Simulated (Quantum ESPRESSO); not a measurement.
# BaAs2Pd2 (P4/mmm): zone-centre phonons, part 2 of 2

Which modes does BaAs2Pd2 (P4/mmm) have at the zone centre?

Quantum ESPRESSO 7.5; DFT LDA, scalar-relativistic, plane waves, GBRV ultrasoft pseudopotentials.

So far. Step 2 (A probe with smearing): No gap opens on this mesh, so smearing is kept; the start stands at -3.4 GPa. Step 4 (Ground state): The cell stands at 0.039 GPa, close enough for phonons. The relaxed cell has a = 4.328, c = 5.396 Å (conventional setting).

### Step 5. Linear response at Γ

At q = 0 one unit cell holds all displacements; symmetry groups them into irreducible representations that are solved one by one. With smeared occupations no response to a homogeneous field can be asked.

Input file ph.in:

```
phonons
 &inputph
    prefix='x',
    outdir='./tmp',
    fildyn='g.dyn',
    tr2_ph=1.0d-18,
    alpha_mix(1)=0.4,
    nmix_ph=8,
 /
0.000000000000 0.000000000000 0.000000000000
```

The run is started by

```bash
$ OMP_NUM_THREADS=1 mpirun -n 4 ph.x -nk 4 -in ph.in > ph.out
```

The program printed:

```text
[banners, grids, parts of the stress and lines that vanish by symmetry left out]
[banner, memory and clock lines left out]
Program PHONON v.7.5

     ./tmp/x.save/

     IMPORTANT: XC functional enforced from input :
     Exchange-correlation= PZ
                           (   1   1   0   0   0   0   0)
     Any further DFT definition will be discarded
     Please, verify this is what you really want

     G-vector sticks info

     negative rho (up, down):  2.414E-01 0.000E+00
     Reading collected, re-writing distributed wavefunctions in ./tmp/

     Number and degeneracy of irreps per q-point
       N         xq(1)         xq(2)         xq(3)   N irreps
       1   0.000000000   0.000000000   0.000000000      10
        1   2   1   1   1   1   2   2   2   2

     Calculation of q =    0.0000000   0.0000000   0.0000000

     phonons

     bravais-lattice index     =            0
     lattice parameter (alat)  =       8.1789  a.u.
     unit-cell volume          =     682.1463 (a.u.)^3
     number of atoms/cell      =            5
     number of atomic types    =            3
     kinetic-energy cut-off    =      40.0000  Ry
     charge density cut-off    =     240.0000  Ry
     convergence threshold     =      1.0E-18
     beta                      =       0.4000
     number of iterations used =            8
     Exchange-correlation= PZ
                           (   1   1   0   0   0   0   0)

     celldm(1)=    8.17892  celldm(2)=    0.00000  celldm(3)=    0.00000
     celldm(4)=    0.00000  celldm(5)=    0.00000  celldm(6)=    0.00000

     crystal axes: (cart. coord. in units of alat)
               a(1) = (  1.0000  0.0000  0.0000 )
               a(2) = (  0.0000  1.0000  0.0000 )
               a(3) = (  0.0000  0.0000  1.2468 )

     reciprocal axes: (cart. coord. in units 2 pi/alat)
               b(1) = (  1.0000  0.0000  0.0000 )
               b(2) = (  0.0000  1.0000  0.0000 )
               b(3) = (  0.0000  0.0000  0.8021 )

     Atoms inside the unit cell:

     Cartesian axes

     site n.  atom      mass           positions (alat units)
        1  Ba    137.3270   tau(    1) = (    0.00000    0.00000    0.00000  )
        2  As     74.9216   tau(    2) = (    0.50000    0.50000    0.93986  )
        3  As     74.9216   tau(    3) = (    0.50000    0.50000    0.30691  )
        4  Pd    106.4200   tau(    4) = (    0.50000    0.00000    0.62339  )
        5  Pd    106.4200   tau(    5) = (    0.00000    0.50000    0.62339  )

     Computing dynamical matrix for
                    q = (   0.0000000   0.0000000   0.0000000 )

     17 Sym.Ops. (with q -> -q+G )

     G cutoff =  406.6715  (  42867 G-vectors)     FFT grid: ( 45, 45, 54)
     G cutoff =  271.1144  (  23357 G-vectors)  smooth grid: ( 36, 36, 45)

     number of k points=    18  Marzari-Vanderbilt smearing, width (Ry)=  0.0200
                       cart. coord. in units 2pi/alat
        k(    1) = (   0.0000000   0.0000000   0.0000000), wk =   0.0312500
        k(    2) = (   0.0000000   0.0000000   0.2005169), wk =   0.0625000
        k(    3) = (   0.0000000   0.0000000  -0.4010337), wk =   0.0312500
        [... further k-points left out ...]

     PseudoPot. # 1 for Ba read from file:
     ./pseudo/Ba.upf
     Pseudo is Ultrasoft + core correction, Zval = 10.0
     Using radial grid of  907 points,  7 beta functions with:
                l(1) =   0
                l(2) =   0
                l(3) =   1
                l(4) =   1
                l(5) =   2
                l(6) =   2
                l(7) =   3
     Q(r) pseudized with  6 coefficients,  rinner =    1.700   1.700   1.700
                                                       1.700   1.700   1.700
                                                       1.700

     PseudoPot. # 2 for As read from file:
     ./pseudo/As.upf
     Pseudo is Ultrasoft + core correction, Zval =  5.0
     Using radial grid of  875 points,  6 beta functions with:
                l(1) =   0
                l(2) =   0
                l(3) =   1
                l(4) =   1
                l(5) =   2
                l(6) =   2
     Q(r) pseudized with  8 coefficients,  rinner =    1.300   1.300   1.300
                                                       1.300   1.300

     PseudoPot. # 3 for Pd read from file:
     ./pseudo/Pd.upf
     Pseudo is Ultrasoft + core correction, Zval = 16.0
     Using radial grid of  887 points,  6 beta functions with:
                l(1) =   0
                l(2) =   0
                l(3) =   1
                l(4) =   1
                l(5) =   2
                l(6) =   2
     Q(r) pseudized with  8 coefficients,  rinner =    1.130   1.130   1.130
                                                       1.130   1.130

     Mode symmetry, D_4h(4/mmm) point group:

     Atomic displacements:
     There are   10 irreducible representations

     Representation     1      1 modes -  To be done

     Representation     2      2 modes -  To be done

     Representation     3      1 modes -  To be done

     Representation     4      1 modes -  To be done

     Representation     5      1 modes -  To be done

     Representation     6      1 modes -  To be done

     Representation     7      2 modes -  To be done

     Representation     8      2 modes -  To be done

     Representation     9      2 modes -  To be done

     Representation    10      2 modes -  To be done

     Alpha used in Ewald sum =   2.2000

     negative rho (up, down):  2.414E-01 0.000E+00

     Representation #   1 mode #   1

     Self-consistent Calculation

     Pert. #  1: Fermi energy shift (Ry) =    -3.2793E-02     0.0000E+00

      iter #   1   av.it.:   5.9
      thresh= 1.000E-02 alpha_mix =  0.400 |ddv_scf|^2 =  4.749E-06

     Pert. #  1: Fermi energy shift (Ry) =     1.7051E-01     0.0000E+00

      iter #   2   av.it.:  12.6
      thresh= 2.179E-04 alpha_mix =  0.400 |ddv_scf|^2 =  3.644E-06

     Pert. #  1: Fermi energy shift (Ry) =     7.1857E-03     0.0000E+00

      iter #   3   av.it.:  12.3
      thresh= 1.909E-04 alpha_mix =  0.400 |ddv_scf|^2 =  1.746E-07

     Pert. #  1: Fermi energy shift (Ry) =     3.4763E-02     0.0000E+00

      iter #   4   av.it.:  12.5
      thresh= 4.178E-05 alpha_mix =  0.400 |ddv_scf|^2 =  5.953E-09

     Pert. #  1: Fermi energy shift (Ry) =     3.4658E-02     0.0000E+00

      iter #   5   av.it.:  12.7
      thresh= 7.715E-06 alpha_mix =  0.400 |ddv_scf|^2 =  2.900E-10

     Pert. #  1: Fermi energy shift (Ry) =     3.3515E-02     0.0000E+00

      iter #   6   av.it.:  12.4
      thresh= 1.703E-06 alpha_mix =  0.400 |ddv_scf|^2 =  8.028E-12

     Pert. #  1: Fermi energy shift (Ry) =     3.3114E-02     0.0000E+00

      iter #   7   av.it.:  13.7
      thresh= 2.833E-07 alpha_mix =  0.400 |ddv_scf|^2 =  1.123E-13

     Pert. #  1: Fermi energy shift (Ry) =     3.3118E-02     0.0000E+00

      iter #   8   av.it.:  13.6
      thresh= 3.351E-08 alpha_mix =  0.400 |ddv_scf|^2 =  3.743E-15

     Pert. #  1: Fermi energy shift (Ry) =     3.3123E-02     0.0000E+00

      iter #   9   av.it.:  13.4
      thresh= 6.118E-09 alpha_mix =  0.400 |ddv_scf|^2 =  3.117E-16

     Pert. #  1: Fermi energy shift (Ry) =     3.3126E-02     0.0000E+00

      iter #  10   av.it.:  13.8
      thresh= 1.766E-09 alpha_mix =  0.400 |ddv_scf|^2 =  4.048E-18

     Pert. #  1: Fermi energy shift (Ry) =     3.3126E-02     0.0000E+00

      iter #  11   av.it.:  13.6
      thresh= 2.012E-10 alpha_mix =  0.400 |ddv_scf|^2 =  2.195E-19

     End of self-consistent calculation

     Convergence has been achieved

     Representation #   2 modes #   2   3

     Self-consistent Calculation
      iter #   1   av.it.:   5.1
      thresh= 1.000E-02 alpha_mix =  0.400 |ddv_scf|^2 =  3.015E-08
      iter #   2   av.it.:  13.7
      thresh= 1.736E-05 alpha_mix =  0.400 |ddv_scf|^2 =  7.511E-09
      iter #   3   av.it.:  14.6
      thresh= 8.666E-06 alpha_mix =  0.400 |ddv_scf|^2 =  3.350E-10
[...]
End of self-consistent calculation

     Convergence has been achieved

     Representation #   3 mode #   4

     Self-consistent Calculation
[...]
End of self-consistent calculation

     Convergence has been achieved

     Representation #   4 mode #   5

     Self-consistent Calculation
[...]
End of self-consistent calculation

     Convergence has been achieved

     Representation #   5 mode #   6

     Self-consistent Calculation
[...]
End of self-consistent calculation

     Convergence has been achieved

     Representation #   6 mode #   7

     Self-consistent Calculation
[...]
End of self-consistent calculation

     Convergence has been achieved

     Representation #   7 modes #   8   9

     Self-consistent Calculation
[...]
End of self-consistent calculation

     Convergence has been achieved

     Representation #   8 modes #  10  11

     Self-consistent Calculation
[...]
End of self-consistent calculation

     Convergence has been achieved

     Representation #   9 modes #  12  13

     Self-consistent Calculation
[...]
End of self-consistent calculation

     Convergence has been achieved

     Representation #  10 modes #  14  15

     Self-consistent Calculation
[...]
iter #   4   av.it.:  14.9
      thresh= 1.053E-05 alpha_mix =  0.400 |ddv_scf|^2 =  5.972E-10
      iter #   5   av.it.:  15.2
      thresh= 2.444E-06 alpha_mix =  0.400 |ddv_scf|^2 =  1.719E-11
      iter #   6   av.it.:  15.6
      thresh= 4.146E-07 alpha_mix =  0.400 |ddv_scf|^2 =  4.873E-13
      iter #   7   av.it.:  15.6
      thresh= 6.981E-08 alpha_mix =  0.400 |ddv_scf|^2 =  3.314E-14
      iter #   8   av.it.:  15.6
      thresh= 1.820E-08 alpha_mix =  0.400 |ddv_scf|^2 =  1.080E-15
      iter #   9   av.it.:  15.8
      thresh= 3.287E-09 alpha_mix =  0.400 |ddv_scf|^2 =  8.327E-17
      iter #  10   av.it.:  16.2
      thresh= 9.125E-10 alpha_mix =  0.400 |ddv_scf|^2 =  6.649E-19

     End of self-consistent calculation

     Convergence has been achieved

     Number of q in the star =    1
     List of q in the star:
          1   0.000000000   0.000000000   0.000000000

     Diagonalizing the dynamical matrix

     q = (    0.000000000   0.000000000   0.000000000 )

 **************************************************************************
     freq (    1) =      -0.199945 [THz] =      -6.669431 [cm-1]
     freq (    2) =      -0.199945 [THz] =      -6.669431 [cm-1]
     freq (    3) =      -0.179664 [THz] =      -5.992933 [cm-1]
     freq (    4) =       2.192936 [THz] =      73.148485 [cm-1]
     freq (    5) =       2.192936 [THz] =      73.148485 [cm-1]
     freq (    6) =       2.898062 [THz] =      96.668948 [cm-1]
     freq (    7) =       3.095021 [THz] =     103.238791 [cm-1]
     freq (    8) =       3.300579 [THz] =     110.095478 [cm-1]
     freq (    9) =       3.300579 [THz] =     110.095478 [cm-1]
     freq (   10) =       4.121746 [THz] =     137.486648 [cm-1]
     freq (   11) =       4.231087 [THz] =     141.133859 [cm-1]
     freq (   12) =       4.231087 [THz] =     141.133859 [cm-1]
     freq (   13) =       6.166795 [THz] =     205.702143 [cm-1]
     freq (   14) =       6.215104 [THz] =     207.313552 [cm-1]
     freq (   15) =       6.215104 [THz] =     207.313552 [cm-1]
 **************************************************************************

     Mode symmetry, D_4h(4/mmm) point group:

     freq (   1-   2) =         -6.7  [cm-1]   --> E_u  X_5' M_5'  I
     freq (   3-   3) =         -6.0  [cm-1]   --> A_2u X_4' M_4'  I
     freq (   4-   5) =         73.1  [cm-1]   --> E_u  X_5' M_5'  I
     freq (   6-   6) =         96.7  [cm-1]   --> A_2u X_4' M_4'  I
     freq (   7-   7) =        103.2  [cm-1]   --> B_2u X_3' M_3'
     freq (   8-   9) =        110.1  [cm-1]   --> E_u  X_5' M_5'  I
     freq (  10-  10) =        137.5  [cm-1]   --> A_2u X_4' M_4'  I
     freq (  11-  12) =        141.1  [cm-1]   --> E_g  X_5  M_5   R
     freq (  13-  13) =        205.7  [cm-1]   --> A_1g X_1  M_1   R
     freq (  14-  15) =        207.3  [cm-1]   --> E_u  X_5' M_5'  I
```

Elapsed: 12 min, on 4 MPI ranks of Arm Neoverse V1, shared host.

This step gave:

- largest acoustic frequency at the zone centre before the sum rule: -6.67 cm⁻¹
- highest optical zone-centre mode (no LO-TO term): 207.3 cm⁻¹
- lowest optical zone-centre mode: 73.15 cm⁻¹

The acoustic modes at Γ come out as far as 6.7 cm⁻¹ from zero, where they should vanish, a small numerical error.

### Step 6. Zone-centre analysis

A rigid shift of the crystal must cost nothing, but grids and finite bases break this; the acoustic sum rule is imposed before the matrix is diagonalised again.

Input file dynmat.in:

```
 &input
    fildyn='g.dyn',
    asr='crystal',
    fileig='dynmat.eig',
 /
```

The run is started by

```bash
$ dynmat.x -in dynmat.in > dynmat.out
```

The program printed:

```text
[banner, memory and clock lines left out]
Program DYNMAT v.7.5

     Reading Dynamical Matrix from file g.dyn
     ...Force constants read
     ...epsilon and Z* not read (not found on file)
     Acoustic Sum Rule: || Z*(ASR) - Z*(orig)|| =    0.000000E+00
     Acoustic Sum Rule: ||dyn(ASR) - dyn(orig)||=    5.996376E-04
     A direction for q was not specified:TO-LO splitting will be absent

     Polarizability (A^3 units)
     multiply by 1.000000 for Clausius-Mossotti correction
         0.000000    0.000000    0.000000
         0.000000    0.000000    0.000000
         0.000000    0.000000    0.000000

     IR activities are in (D/A)^2/amu units

# mode   [cm-1]    [THz]      IR
    1     -0.00   -0.0000    0.0000
    2     -0.00   -0.0000    0.0000
    3      0.00    0.0000    0.0000
    4     73.15    2.1930    0.0000
    5     73.15    2.1930    0.0000
    6     96.68    2.8984    0.0000
    7    103.24    3.0950    0.0000
    8    110.11    3.3011    0.0000
    9    110.11    3.3011    0.0000
   10    137.48    4.1217    0.0000
   11    141.13    4.2311    0.0000
   12    141.13    4.2311    0.0000
   13    205.70    6.1668    0.0000
   14    207.31    6.2149    0.0000
   15    207.31    6.2149    0.0000

[end of the log left out, with the tail of the file of modes that dynmat.x writes under the same name]
```

Run time: 0.45 s. Hardware: 1 thread.

Unit eigenvectors of the mass-weighted matrix after the sum rule; no LO-TO term. Modes at Γ, with each element's share of the kinetic energy:

| mode | frequency (cm⁻¹) | Ba % | As % | Pd % |
| --- | --- | --- | --- | --- |
| 1 | 0.0 | 27 | 30 | 43 |
| 2 | 0.0 | 27 | 30 | 43 |
| 3 | 0.0 | 27 | 30 | 43 |
| 4 | 73.2 | 0 | 19 | 81 |
| 5 | 73.2 | 0 | 19 | 81 |
| 6 | 96.7 | 67 | 29 | 4 |
| 7 | 103.2 | 0 | 0 | 100 |
| 8 | 110.1 | 69 | 4 | 27 |
| 9 | 110.1 | 69 | 4 | 27 |
| 10 | 137.5 | 6 | 41 | 53 |
| 11 | 141.1 | 0 | 100 | 0 |
| 12 | 141.1 | 0 | 100 | 0 |
| 13 | 205.7 | 0 | 100 | 0 |
| 14 | 207.3 | 3 | 47 | 50 |
| 15 | 207.3 | 3 | 47 | 50 |

Displacements in mode 4 (73.2 cm⁻¹), the largest set to 1:
```
Ba1  0.00  0.01  0.00
As2  0.06 -0.44  0.00
As3  0.06 -0.44  0.00
Pd4 -0.14 -0.40  0.00
Pd5  0.05  1.00  0.00
```

Displacements in mode 15 (207.3 cm⁻¹), the largest set to 1:
```
Ba1 -0.20  0.22  0.00
As2  0.73 -0.83  0.00
As3  0.73 -0.83  0.00
Pd4  0.10  1.00  0.00
Pd5 -0.88 -0.12  0.00
```

The rule moves no optical mode by more than 0.1 cm⁻¹.

### Step 7. Sum rules set otherwise: a sum rule for molecules or wires on a crystal

This rule also removes rotations, which suits molecules and not a crystal; it is tried to see the harm.

Input file dynmat.in:

```
 &input
    fildyn='g.dyn',
    asr='zero-dim',
    fileig='dynmat.eig',
 /
```

The run is started by

```bash
$ dynmat.x -in dynmat.in > dynmat.out
```

The program printed:

```text
[banner, memory and clock lines left out]
Program DYNMAT v.7.5

     Reading Dynamical Matrix from file g.dyn
     ...Force constants read
     ...epsilon and Z* not read (not found on file)
     Acoustic Sum Rule: || Z*(ASR) - Z*(orig)|| =    0.000000E+00
     Acoustic Sum Rule: ||dyn(ASR) - dyn(orig)||=    1.796529E-01
     A direction for q was not specified:TO-LO splitting will be absent

     Polarizability (A^3 units)
     multiply by 1.000000 for Clausius-Mossotti correction
         0.000000    0.000000    0.000000
         0.000000    0.000000    0.000000
         0.000000    0.000000    0.000000

     IR activities are in (D/A)^2/amu units

# mode   [cm-1]    [THz]      IR
    1     -0.00   -0.0000    0.0000
    2     -0.00   -0.0000    0.0000
    3      0.00    0.0000    0.0000
    4      0.00    0.0000    0.0000
    5      0.00    0.0000    0.0000
    6      0.00    0.0000    0.0000
    7     73.23    2.1954    0.0000
    8    102.52    3.0736    0.0000
    9    103.52    3.1034    0.0000
   10    129.10    3.8704    0.0000
   11    130.20    3.9032    0.0000
   12    138.45    4.1507    0.0000
   13    204.32    6.1255    0.0000
   14    205.70    6.1668    0.0000
   15    205.78    6.1693    0.0000

[end of the log left out, with the tail of the file of modes that dynmat.x writes under the same name]
```

Run time: 0.46 s. Hardware: 1 thread.

The run ended normally, but on settings that are not sound.

The fault: a sum rule for molecules or wires on a crystal; 3 optical modes are projected out to zero frequency, as if they were rotations.

For a crystal the rule has to be 'simple' or 'crystal'.

Zone-centre frequencies as printed; negative means imaginary. Modes:

| mode | frequency (cm⁻¹) |
| --- | --- |
| 1 | 0 |
| 2 | 0 |
| 3 | 0 |
| 4 | 0 |
| 5 | 0 |
| 6 | 0 |
| 7 | 73.23 |
| 8 | 102.5 |
| 9 | 103.5 |
| 10 | 129.1 |
| 11 | 130.2 |
| 12 | 138.4 |
| 13 | 204.3 |
| 14 | 205.7 |
| 15 | 205.8 |

### Step 8. Outcome

| Item | Value |
| --- | --- |
| space group after relaxation | P4/mmm |
| volume per atom | 20.2 Å³ |
| highest optical zone-centre mode (no LO-TO term) | 207.3 cm⁻¹ |
| lowest optical zone-centre mode | 73.2 cm⁻¹ |
| imaginary optical modes at the zone centre (no q mesh in this session) | none |

In words: At the LDA level the optical modes of BaAs2Pd2 (P4/mmm) at the zone centre run from 73 to 207 cm⁻¹. Of the 12 optical modes, 8 are infrared active alone, 1 is silent and 3 are Raman active alone; inversion symmetry keeps the two sets apart. These are harmonic frequencies at zero temperature: anharmonic shifts and linewidths and thermal expansion are left out. Spin-orbit coupling is left out, which can matter for the heavy elements here. In a metal the frequencies hang on the k mesh and the smearing, most of all near Kohn anomalies. The structure comes from a database and need not be the phase that is stable at ambient conditions.

[Host names and launcher messages were left out of these logs when they were recorded.]

[Logs are printed without paths, hosts, clocks, repeated set-up lines and the standing remarks that a program may print on its own settings, such as how far it seeks lower states.]

[Hosts, paths, dates, database ids (printed as entryN), source tags and the programs' standing remarks are cut or masked in the printed files.]
